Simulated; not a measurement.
**The complex As_O-Ir_Al in Al2O3 (R-3c) at charge 0**

Wanted: the geometry of As_O-Ir_Al at charge 0 in Al2O3 (R-3c), and the states that it brings. We take a cell of 80 host atoms with 1 O and 1 Al taken out and 1 As and 1 Ir put in.

Main program and level: unnamed code; plane-wave PAW DFT, PBEsol; relaxation and single points of a defect supercell.

## 1. The structure

The cell holds 80 atoms: 31 Al, 1 Ir, 47 O and 1 As. Cell: a = 10.278 Å, b = 10.278 Å, c = 10.278 Å, α = 55.3°, β = 55.3°, γ = 55.3°. It derives from Al2O3 (space group R-3c). Nearest the centre at fractional (0.526, 0.352, 0.449): Ir2 at 0.93 Å, As49 at 0.93 Å, O18 at 2.13 Å, O47 at 2.19 Å, Al53 at 2.24 Å, O20 at 2.24 Å, O26 at 2.24 Å, Al41 at 2.47 Å.

The host's dielectric constants go in as inputs: (3.29, 3.29, 3.26) for the electrons alone, (9.66, 9.66, 11.75) with the ions, from a response run on this crystal (DFPT, PBEsol) at that run's own cell.

The cell's shortest repeat is 9.5 Å.

Spin is on, and the cell's moment is fixed at 1 μB.

## 2. Relaxing the atoms, PBEsol

Each atom starts 0.05 Å or so off its site in a random direction. Forces are taken at one point at (¼, ¼, ¼). The electron count is odd, so at least one spin is unpaired; this run locks the moment at 1 μB.

File q0_M1.relax/input.yaml:

```yaml
crystal:
  lattice:
    - [4.77330533, 2.75586912, 8.67524507]
    - [-4.77330533, 2.75586912, 8.67524507]
    - [0.0, -5.51173823, 8.67524507]
  atoms:
    - { symbol: Al, position: [0.3239766, 0.3239766, 0.3239766] }
    - { symbol: Ir, position: [0.4260234, 0.4260234, 0.4260234] }
    - { symbol: Al, position: [0.0739766, 0.0739766, 0.0739766] }
    - { symbol: Al, position: [0.1760234, 0.1760234, 0.1760234] }
    - { symbol: O, position: [0.22208415, 0.02791585, 0.375] }
    - { symbol: O, position: [0.47208415, 0.125, 0.27791585] }
    - { symbol: O, position: [0.02791585, 0.375, 0.22208415] }
    - { symbol: O, position: [0.375, 0.22208415, 0.02791585] }
    - { symbol: O, position: [0.125, 0.27791585, 0.47208415] }
    - { symbol: O, position: [0.27791585, 0.47208415, 0.125] }
    - { symbol: Al, position: [0.3239766, 0.3239766, 0.8239766] }
    - { symbol: Al, position: [0.4260234, 0.4260234, 0.9260234] }
    - { symbol: Al, position: [0.0739766, 0.0739766, 0.5739766] }
    - { symbol: Al, position: [0.1760234, 0.1760234, 0.6760234] }
    - { symbol: O, position: [0.22208415, 0.02791585, 0.875] }
    - { symbol: O, position: [0.47208415, 0.125, 0.77791585] }
    - { symbol: O, position: [0.02791585, 0.375, 0.72208415] }
    - { symbol: O, position: [0.375, 0.22208415, 0.52791585] }
    - { symbol: O, position: [0.125, 0.27791585, 0.97208415] }
    - { symbol: O, position: [0.27791585, 0.47208415, 0.625] }
    - { symbol: Al, position: [0.3239766, 0.8239766, 0.3239766] }
    - { symbol: Al, position: [0.4260234, 0.9260234, 0.4260234] }
    - { symbol: Al, position: [0.0739766, 0.5739766, 0.0739766] }
    - { symbol: Al, position: [0.1760234, 0.6760234, 0.1760234] }
    - { symbol: O, position: [0.22208415, 0.52791585, 0.375] }
    - { symbol: O, position: [0.47208415, 0.625, 0.27791585] }
    - { symbol: O, position: [0.02791585, 0.875, 0.22208415] }
    - { symbol: O, position: [0.375, 0.72208415, 0.02791585] }
    - { symbol: O, position: [0.125, 0.77791585, 0.47208415] }
    - { symbol: O, position: [0.27791585, 0.97208415, 0.125] }
    - { symbol: Al, position: [0.3239766, 0.8239766, 0.8239766] }
    - { symbol: Al, position: [0.4260234, 0.9260234, 0.9260234] }
    - { symbol: Al, position: [0.0739766, 0.5739766, 0.5739766] }
    - { symbol: Al, position: [0.1760234, 0.6760234, 0.6760234] }
    - { symbol: O, position: [0.22208415, 0.52791585, 0.875] }
    - { symbol: O, position: [0.47208415, 0.625, 0.77791585] }
    - { symbol: O, position: [0.02791585, 0.875, 0.72208415] }
    - { symbol: O, position: [0.375, 0.72208415, 0.52791585] }
    - { symbol: O, position: [0.125, 0.77791585, 0.97208415] }
    - { symbol: O, position: [0.27791585, 0.97208415, 0.625] }
    - { symbol: Al, position: [0.8239766, 0.3239766, 0.3239766] }
    - { symbol: Al, position: [0.9260234, 0.4260234, 0.4260234] }
    - { symbol: Al, position: [0.5739766, 0.0739766, 0.0739766] }
    - { symbol: Al, position: [0.6760234, 0.1760234, 0.1760234] }
    - { symbol: O, position: [0.72208415, 0.02791585, 0.375] }
    - { symbol: O, position: [0.97208415, 0.125, 0.27791585] }
    - { symbol: O, position: [0.52791585, 0.375, 0.22208415] }
    - { symbol: O, position: [0.875, 0.22208415, 0.02791585] }
    - { symbol: As, position: [0.625, 0.27791585, 0.47208415] }
    - { symbol: O, position: [0.77791585, 0.47208415, 0.125] }
    - { symbol: Al, position: [0.8239766, 0.3239766, 0.8239766] }
    - { symbol: Al, position: [0.9260234, 0.4260234, 0.9260234] }
    - { symbol: Al, position: [0.5739766, 0.0739766, 0.5739766] }
    - { symbol: Al, position: [0.6760234, 0.1760234, 0.6760234] }
    - { symbol: O, position: [0.72208415, 0.02791585, 0.875] }
    - { symbol: O, position: [0.97208415, 0.125, 0.77791585] }
    - { symbol: O, position: [0.52791585, 0.375, 0.72208415] }
    - { symbol: O, position: [0.875, 0.22208415, 0.52791585] }
    - { symbol: O, position: [0.625, 0.27791585, 0.97208415] }
    - { symbol: O, position: [0.77791585, 0.47208415, 0.625] }
    - { symbol: Al, position: [0.8239766, 0.8239766, 0.3239766] }
    - { symbol: Al, position: [0.9260234, 0.9260234, 0.4260234] }
    - { symbol: Al, position: [0.5739766, 0.5739766, 0.0739766] }
    - { symbol: Al, position: [0.6760234, 0.6760234, 0.1760234] }
    - { symbol: O, position: [0.72208415, 0.52791585, 0.375] }
    - { symbol: O, position: [0.97208415, 0.625, 0.27791585] }
    - { symbol: O, position: [0.52791585, 0.875, 0.22208415] }
    - { symbol: O, position: [0.875, 0.72208415, 0.02791585] }
    - { symbol: O, position: [0.625, 0.77791585, 0.47208415] }
    - { symbol: O, position: [0.77791585, 0.97208415, 0.125] }
    - { symbol: Al, position: [0.8239766, 0.8239766, 0.8239766] }
    - { symbol: Al, position: [0.9260234, 0.9260234, 0.9260234] }
    - { symbol: Al, position: [0.5739766, 0.5739766, 0.5739766] }
    - { symbol: Al, position: [0.6760234, 0.6760234, 0.6760234] }
    - { symbol: O, position: [0.72208415, 0.52791585, 0.875] }
    - { symbol: O, position: [0.97208415, 0.625, 0.77791585] }
    - { symbol: O, position: [0.52791585, 0.875, 0.72208415] }
    - { symbol: O, position: [0.875, 0.72208415, 0.52791585] }
    - { symbol: O, position: [0.625, 0.77791585, 0.97208415] }
    - { symbol: O, position: [0.77791585, 0.97208415, 0.625] }
  host:
    repeats: [2, 2, 2]
    atoms:
      - { symbol: Al, position: [0.6479532, 0.6479532, 0.6479532] }
      - { symbol: Al, position: [0.8520468, 0.8520468, 0.8520468] }
      # ... 8 more atoms of the perfect host
basis:
  ecutwfc: 420
  xc_grid: 2
hamiltonian:
  xc: pbesol
  pseudopotentials: { kind: paw, paw: { folder: soft_1 }, xc_functional: pbe }
kpoints:
  mp_grid: { grid: [1, 1, 1], shift: [0.25, 0.25, 0.25] }
magnetization:
  spin_polarized: true
  initial_magnetization: 1
  spin_locking: { lock_magnetization: hard }
scf:
  occupations: { method: fixed }
  max_iter: 60
output:
  forces: true
  charged_corrections:
    epsilon: [3.29, 3.29, 3.26]
    static_epsilon: [9.66, 9.66, 11.75]
    defect_position: [0.525512, 0.35197, 0.449054]
relax:
  f_tol: 0.02
  max_steps: 80
  random_displacement: { amplitude: 0.05, seed: 9814 }
checkpoint:
  write: "../q0_M1.relax.run"
  compress: false
  write_wavefunctions: true
  write_every: 100000
```

The run is started by

```bash
$ dft run input.yaml --threads 4 --pin off --max-ram 7536MiB --backend cpu --events-out ev --progress --plain --runs-dir out
```

Numbers of over 12 decimals in the logs are rounded to 6 here.

What it wrote:

```text
[... repeated set-up lines and file paths are left out, and long positions are rounded to six places ...]
Engine: dft, aarch64-unknown-linux-gnu
Pseudopotentials: kind: paw
Pseudopotential: Al, paw, valence charge 3, recommended cutoff 420 eV (normal), soft_1/Al.paw
Pseudopotential: Ir, paw, valence charge 17, recommended cutoff 420 eV (normal), soft_1/Ir.paw
Pseudopotential: O, paw, valence charge 6, recommended cutoff 420 eV (normal), soft_1/O.paw
Pseudopotential: As, paw, valence charge 15, recommended cutoff 420 eV (normal), soft_1/As.paw
Functional definition: PBEsol
  exchange = pbesol_x
  correlation = pbesol_c
Crystal: 80 atoms, lattice volume = 684.717 Å³
Basis set: ecut = 420 eV, 13355 PW (Γ), exchange–correlation on 144×144×144 points (8 copies of the dense FFT grid, shifted against one another)
Bands: 284, of which v1, the nominal top of the filled ones, is band 204 counted from 1 (203 counted from 0)
Symmetry: 1 space group operations
k-points: 1
Non-local potential: Al, projectors of the file, l = 0: 2, l = 1: 2, l = 2: 1
Non-local potential: Ir, projectors of the file, l = 0: 3, l = 1: 2, l = 2: 2, l = 3: 1
Non-local potential: O, projectors of the file, l = 0: 2, l = 1: 2, l = 2: 1
Non-local potential: As, projectors of the file, l = 0: 2, l = 1: 2, l = 2: 3, l = 3: 1
PAW form: soft (Blöchl's): semilocal exchange-correlation on the pseudo side does not see the compensation charge
PAW frozen core: Al, regenerated for the run's functional, and the local potential with it (the file was generated under x = pbe(κ = 0.804, μ = 0.219515), c = pbe(β = 0.066725))
PAW frozen core: Ir, regenerated for the run's functional, and the local potential with it (the file was generated under x = pbe(κ = 0.804, μ = 0.219515), c = pbe(β = 0.066725))
PAW frozen core: O, regenerated for the run's functional, and the local potential with it (the file was generated under x = pbe(κ = 0.804, μ = 0.219515), c = pbe(β = 0.066725))
PAW frozen core: As, regenerated for the run's functional, and the local potential with it (the file was generated under x = pbe(κ = 0.804, μ = 0.219515), c = pbe(β = 0.066725))
PAW one-centre angular grid: Al, 110 points (default); XC on 64 Gauss nodes
PAW one-centre angular grid: Ir, 590 points (default); XC on 64 Gauss nodes
PAW one-centre angular grid: O, 110 points (default); XC on 64 Gauss nodes
PAW one-centre angular grid: As, 590 points (default); XC on 64 Gauss nodes
Initial density: superposition of atomic densities (chi_scale 0.1, normalization cell, long waves kept (reshape's long-wave potential 0.85 eV rms))
Starting moments: Σ|m| = 1 μB on 80 of 80 sites
Initial wavefunctions: pseudopotential atomic-orbital guess
Functional: x = pbesol(κ = 0.804, μ = 0.123457), c = pbesol(β = 0.046)
SCF iter   1: F=—  HF=-59373.913976 eV  |F-HF|=—  |Δ(HF+E_count)|=         —  Δρ=5.79e-2 (↑5.79e-2 ↓5.71e-2)  dr2=1.40e2  dr2_m=1.09e-1  M=1.000 μB ∫|m|=1.017 μB  β_m=0.30  ethr=3.10e-3  ⟨swp⟩=5.0  Hψ=1744  notcnv=0  defer=156
preconditioner: auto → Resta (q_TF=auto, 2.502 Å⁻¹)  ε∞=3.5  [insulator: Δε(μ)=0.052 eV  Ē_g=17.809 eV  n_scr=174 (ndim 8)  ℏωp=28.0 eV  f_vac=0.000  ε∞_Penn≈3.5]
spin=Collinear: Resta preconditioning applied to the charge; magnetization (m = ρ↑ − ρ↓) channel mixes plain (no charge-response kernel on spin).
SCF iter   2: F=—  HF=-59346.052805 eV  |F-HF|=—  |Δ(HF+E_count)|=    2.79e1  Δρ=3.20e-2 (↑3.20e-2 ↓3.13e-2)  dr2=4.04e1  dr2_m=1.23e-1  M=1.000 μB ∫|m|=1.046 μB  β_m=0.46  ethr=3.10e-3  ⟨swp⟩=3.0  Hψ=1001  notcnv=0  defer=155
SCF iter   3: F=—  HF=-59334.627827 eV  |F-HF|=—  |Δ(HF+E_count)|=    1.14e1  Δρ=1.33e-2 (↑1.33e-2 ↓1.30e-2)  dr2=4.00e0  dr2_m=1.91e-2  M=1.000 μB ∫|m|=1.048 μB  β_m=0.53  ethr=3.10e-3  ⟨swp⟩=3.0  Hψ=904  notcnv=0  defer=155
SCF iter   4: F=—  HF=-59333.654369 eV  |F-HF|=—  |Δ(HF+E_count)|=   9.73e-1  Δρ=4.81e-3 (↑4.81e-3 ↓4.79e-3)  dr2=4.61e-1  dr2_m=4.40e-3  M=1.000 μB ∫|m|=1.065 μB  β_m=0.58  ethr=9.83e-4  ⟨swp⟩=2.5  Hψ=991  notcnv=0  defer=156
SCF iter   5: F=—  HF=-59333.599122 eV  |F-HF|=—  |Δ(HF+E_count)|=   5.52e-2  Δρ=1.39e-3 (↑1.39e-3 ↓1.35e-3)  dr2=3.86e-2  dr2_m=8.69e-4  M=1.000 μB ∫|m|=1.064 μB  β_m=0.72  ethr=1.13e-4  ⟨swp⟩=2.5  Hψ=989  notcnv=0  defer=157
SCF iter   6: F=—  HF=-59333.603577 eV  |F-HF|=—  |Δ(HF+E_count)|=   4.46e-3  Δρ=5.65e-4 (↑4.81e-4 ↓5.65e-4)  dr2=7.33e-3  dr2_m=8.92e-5  M=1.000 μB ∫|m|=1.062 μB  β_m=0.67  ethr=9.47e-6  ⟨swp⟩=3.0  Hψ=822  notcnv=0  defer=157
SCF iter   7: F=—  HF=-59333.603093 eV  |F-HF|=—  |Δ(HF+E_count)|=   4.84e-4  Δρ=1.64e-4 (↑1.64e-4 ↓1.61e-4)  dr2=6.87e-4  dr2_m=5.41e-6  M=1.000 μB ∫|m|=1.061 μB  β_m=0.70  ethr=1.80e-6  ⟨swp⟩=3.0  Hψ=827  notcnv=0  defer=157
SCF iter   8: F=—  HF=-59333.603189 eV  |F-HF|=—  |Δ(HF+E_count)|=   9.57e-5  Δρ=6.13e-5 (↑5.44e-5 ↓6.13e-5)  dr2=8.37e-5  dr2_m=6.45e-7  M=1.000 μB ∫|m|=1.061 μB  β_m=0.77  ethr=1.69e-7  ⟨swp⟩=2.0  Hψ=824  notcnv=0  defer=157
SCF iter   9: F=—  HF=-59333.603222 eV  |F-HF|=—  |Δ(HF+E_count)|=   3.33e-5  Δρ=2.89e-5 (↑2.89e-5 ↓2.83e-5)  dr2=2.05e-5  dr2_m=8.90e-8  M=1.000 μB ∫|m|=1.061 μB  β_m=0.73  ethr=2.06e-8  ⟨swp⟩=2.0  Hψ=814  notcnv=0  defer=157
SCF iter  10: F=-59333.603221 eV  HF=-59333.603222 eV  |F-HF|=7.32e-7  |Δ(HF+E_count)|=   3.54e-7  Δρ=8.04e-6 (↑7.89e-6 ↓8.04e-6)  dr2=1.56e-6  dr2_m=5.40e-9  M=1.000 μB ∫|m|=1.060 μB  ethr=2.46e-9  ⟨swp⟩=4.0  Hψ=1394  notcnv=0
SCF 1 converged in 10 iterations: F = -59333.603221 eV  dr2 = 1.56e-6
  greatest PAW one-centre occupation: 1.003 electrons in one spin orbital (limit 2), on the Ir atom at site 1 (counted from 0), in its partial waves of l = 1
relax step   1: F+E_penalty+E_count = -59333.60322100 eV  Δ(F+E_penalty+E_count) = +0.000e0 eV  max|allowed force component| = 1.347e1 eV/Å  Δτ_max = 0.0000 Å  (10 SCF iters, dr2 threshold 1.00e-5 eV, accepted)
[... the SCF cycles and remarks between the steps are left out from here to the last step ...]
relax step   2: F+E_penalty+E_count = -59340.26239675 eV  Δ(F+E_penalty+E_count) = -6.659e0 eV  max|allowed force component| = 5.233e0 eV/Å  Δτ_max = 0.1908 Å  (7 SCF iters, dr2 threshold 1.00e-4 eV, accepted)
relax step   3: F+E_penalty+E_count = -59343.14444093 eV  Δ(F+E_penalty+E_count) = -2.882e0 eV  max|allowed force component| = 1.226e0 eV/Å  Δτ_max = 0.2000 Å  (7 SCF iters, dr2 threshold 1.00e-4 eV, accepted)
relax step   4: F+E_penalty+E_count = -59343.43541068 eV  Δ(F+E_penalty+E_count) = -2.910e-1 eV  max|allowed force component| = 5.075e-1 eV/Å  Δτ_max = 0.0926 Å  (6 SCF iters, dr2 threshold 9.39e-5 eV, accepted)
relax step   5: F+E_penalty+E_count = -59343.41398649 eV  Δ(F+E_penalty+E_count) = +2.142e-2 eV  max|allowed force component| = 4.199e-1 eV/Å  Δτ_max = 0.2000 Å  (7 SCF iters, dr2 threshold 1.61e-5 eV, rejected (line search))
relax step   6: F+E_penalty+E_count = -59343.46459519 eV  Δ(F+E_penalty+E_count) = -2.918e-2 eV  max|allowed force component| = 9.001e-2 eV/Å  Δτ_max = 0.0852 Å  (9 SCF iters, accepted)
relax step   7: F+E_penalty+E_count = -59343.46792845 eV  Δ(F+E_penalty+E_count) = -3.333e-3 eV  max|allowed force component| = 5.159e-2 eV/Å  Δτ_max = 0.0203 Å  (7 SCF iters, dr2 threshold 5.06e-7 eV, accepted)
relax step   8: F+E_penalty+E_count = -59343.46831197 eV  Δ(F+E_penalty+E_count) = -3.835e-4 eV  max|allowed force component| = 3.925e-2 eV/Å  Δτ_max = 0.0077 Å  (6 SCF iters, accepted)
relax step   9: F+E_penalty+E_count = -59343.46849100 eV  Δ(F+E_penalty+E_count) = -1.790e-4 eV  max|allowed force component| = 8.983e-3 eV/Å  Δτ_max = 0.0031 Å  (5 SCF iters, dr2 threshold 5.06e-7 eV, accepted)
iter 1 solved again at ethr=7.57e-11 eV; its pass at ethr=3.10e-3 eV (dr2=3.08e-7 eV) is discarded
SCF iter   1: F=—  HF=-59343.468491 eV  |F-HF|=—  |Δ(HF+E_count)|=         —  Δρ=3.97e-6 (↑3.85e-6 ↓3.97e-6)  dr2=3.07e-7  dr2_m=9.22e-10  M=1.000 μB ∫|m|=1.072 μB  β_m=0.30  ethr=7.57e-11  ⟨swp⟩=1.0  Hψ=1288  notcnv=0  defer=153
iter 2 did not close the SCF: its close was put off for a magnetic moment that had not settled (scf_convergence_deferred on its scf_iter line)
SCF iter   2: F=-59343.468491 eV  HF=-59343.468491 eV  |F-HF|=2.88e-8  |Δ(HF+E_count)|=   6.10e-8  Δρ=1.67e-6 (↑1.67e-6 ↓1.66e-6)  dr2=5.38e-8  dr2_m=4.20e-10  M=1.000 μB ∫|m|=1.072 μB  β_m=0.39  ethr=2.46e-11  ⟨swp⟩=2.0  Hψ=1560  notcnv=0
SCF iter   3: F=-59343.468491 eV  HF=-59343.468491 eV  |F-HF|=2.90e-9  |Δ(HF+E_count)|=   8.66e-9  Δρ=7.36e-7 (↑7.36e-7 ↓6.94e-7)  dr2=1.07e-8  dr2_m=1.24e-10  M=1.000 μB ∫|m|=1.072 μB  ethr=1.32e-11  ⟨swp⟩=2.0  Hψ=1343  notcnv=0
SCF 10 converged in 3 iterations: F = -59343.468491 eV  dr2 = 1.07e-8
relax step  10: F+E_penalty+E_count = -59343.46849117 eV  Δ(F+E_penalty+E_count) = -1.685e-7 eV  max|allowed force component| = 8.956e-3 eV/Å  Δτ_max = 0.0000 Å  (3 SCF iters, accepted)
NSCF: frozen V_eff on 1 k-points
the band table was solved once a step of the walk had ended and its energy, with any forces and stress, was formed, with the checks that follow a solve (2801 applications of the Hamiltonian). They found nothing against the state; [...]
SCF converged after 3 iterations
Magnetization: 1.0000 μB (204.0000 up, 203.0000 down)
Absolute magnetization: 1.0727 μB (∫|ρ↑−ρ↓|, with the PAW one-centre terms)
Spin contamination: 0.0015 ħ² per cell (⟨S²⟩ above its minimum at these occupations)
Per-site moments (μB) at R_I (Å): [(0.000532726, 0.751580), (0.116016, 0.830262), (5.174104228636862e-5, 0.760748), [... 77 left out ...]
Free energy (F): -59343.468491 eV
Harris-Foulkes:  -59343.468491 eV  (|F-HF|=2.90e-9)
Internal energy: -59343.468491 eV  (E = F + TS)
E sigma→0 (E₀):  -59343.468491 eV
Fermi energy:    11.249015 (↑ 11.249015, ↓ 10.826576) eV
--- Per-component energies (eV) ---
  E_band       = 115.268223
  E_kinetic    = 9575.797381
  E_local      = -20138.951358  (includes V_loc(G=0)·N_el)
  E_nonlocal   = 2578.482968
  E_hartree    = 8158.626898
  E_xc         = -4881.127363
  E_vxc        = -5637.184747  (∫ρ·V_xc dr)
  E_paw        = -32671.644200  (= ΣΔE_a)
  E_vpaw       = -2580.168230  (= ΣTr[D̂ρ^β])
  E_aug_tail   = 0.037704  (compensation charges beyond the density's cutoff)
  E_ewald      = -21968.174143
  E_core_change = 3.483621  (= ΣΔE_core)
  E_smearing   = -0.000000  (= −TS)
  E_closure    = -0.000000  (closes the sum)
  Σ components = -59343.468491   (vs F -59343.468491, Δ=0.00e0)
--- Forces (eV/Å), atoms counted from 1 ---
  atom   1  Al     0.00043089     0.00082180    -0.00072034
  atom   2  Ir    -0.00357008    -0.00118270    -0.00111173
  [... 13 atoms left out ...]
  atom  16  O      0.00054546    -0.00028214    -0.00105741
  [... 1 atom left out ...]
  atom  18  O      0.00032579     0.00008003     0.00138976
  [... 1 atom left out ...]
  atom  20  O     -0.00251054    -0.00116676     0.00021507
  [... 5 atoms left out ...]
  atom  26  O      0.00030900     0.00065631    -0.00274199
  [... 14 atoms left out ...]
  atom  41  Al    -0.00059966    -0.00252342     0.00122456
  [... 5 atoms left out ...]
  atom  47  O     -0.00080492    -0.00035217     0.00136024
  [... 1 atom left out ...]
  atom  49  As     0.00579297     0.00895548     0.00690652
  [... 3 atoms left out ...]
  atom  53  Al     0.00256485    -0.00214831    -0.00399514
  atom  54  Al     0.00052578     0.00151601     0.00221351
  [... 26 atoms left out ...]
  max |Σ_I F_I| component: 3.56e-5 eV/Å
--- Band table (eV) ---
  k-point 0 ↑: bands = ["-81.4334", "-38.4779", "-38.3915", "-38.2908", [... 276 left out ...] "21.1057", "21.1350", "21.2075", "21.2325"]
  k-point 0 ↓: bands = ["-81.3493", "-38.3514", "-38.3275", "-38.1748", [... 276 left out ...] "21.1201", "21.1480", "21.2171", "21.2466"]
--- Relaxed structure (10 steps of the walk, 9 accepted, 0 SCFs on fresh bases) ---
  F+E_penalty+E_count = -59343.46849117 eV   max|allowed force component| = 8.956e-3 eV/Å
  atoms:
    - { symbol: Al, position: [0.315147, 0.323160, 0.322652] }
    - { symbol: Ir, position: [0.401247, 0.437847, 0.416565] }
    [... 13 atoms left out ...]
    - { symbol: O, position: [0.466986, 0.117607, 0.789293] }
    [... 1 atom left out ...]
    - { symbol: O, position: [0.366561, 0.211905, 0.535129] }
    [... 1 atom left out ...]
    - { symbol: O, position: [0.262123, 0.473973, 0.638947] }
    [... 5 atoms left out ...]
    - { symbol: O, position: [0.471933, 0.641895, 0.260761] }
    [... 14 atoms left out ...]
    - { symbol: Al, position: [0.872516, 0.334385, 0.264764] }
    [... 5 atoms left out ...]
    - { symbol: O, position: [0.524548, 0.383857, 0.203041] }
    [... 1 atom left out ...]
    - { symbol: As, position: [0.639797, 0.295630, 0.453583] }
    [... 3 atoms left out ...]
    - { symbol: Al, position: [0.565551, 0.060686, 0.590773] }
    - { symbol: Al, position: [0.688620, 0.163476, 0.693618] }
    [... 26 atoms left out ...]
```

It took 2.4 min on 4 threads of Arm Neoverse V2, shared host; peak memory 2.4 GiB.

Step by step:

```tsv
step	energy less that of the first step (eV)	largest force component (eV/Å)
1	0.0000	13.4706
2	-6.6592	5.2334
3	-9.5412	1.2257
4	-9.8322	0.5075
5	-9.8108	0.4199
6	-9.8614	0.0900
7	-9.8647	0.0516
8	-9.8651	0.0392
9	-9.8653	0.0090
10	-9.8653	0.0090
```

Relaxation step 5 was tried and not accepted.

The atoms that moved most (Å, from the sites as typed, ahead of the random displacement, the mean shift of all atoms taken out):

```tsv
atom	dx	dy	dz	length
Al41	0.179	0.491	0.004	0.523
O25	-0.243	-0.109	-0.258	0.371
Ir2	-0.177	0.019	-0.188	0.259
As49	-0.017	0.194	0.128	0.233
Al54	0.117	-0.095	0.159	0.219
O50	-0.030	0.207	0.021	0.210
O47	-0.061	0.122	-0.111	0.176
O26	-0.084	0.143	0.003	0.166
```

The largest force component ends at 0.0090 eV/Å, within the tolerance of 0.02 eV/Å. The energy fell by 9.87 eV, counted from the randomly displaced start.

Neighbours of the ideal centre at the end:

```tsv
atom	distance (Å)
As49	0.988
Ir2	1.179
O18	2.260
Al53	2.361
O47	2.363
O20	2.372
O26	2.391
O16	2.841
Al41	2.883
```

(Continued in part 2 of 2.)

[Logs are printed without paths, hosts, clocks, repeated set-up lines and the standing remarks that a program may print on its own settings, such as how far it seeks lower states.]

[Hosts, paths, dates, database ids (printed as entryN), source tags and the programs' standing remarks are cut or masked in the printed files.]

[A defect's name tells the site on which it was built; relaxed atoms can leave that site.]

[For some hosts the program warned that the k-mesh of the response run may be too coarse for force constants and the static dielectric constant; such warnings are not shown here.]
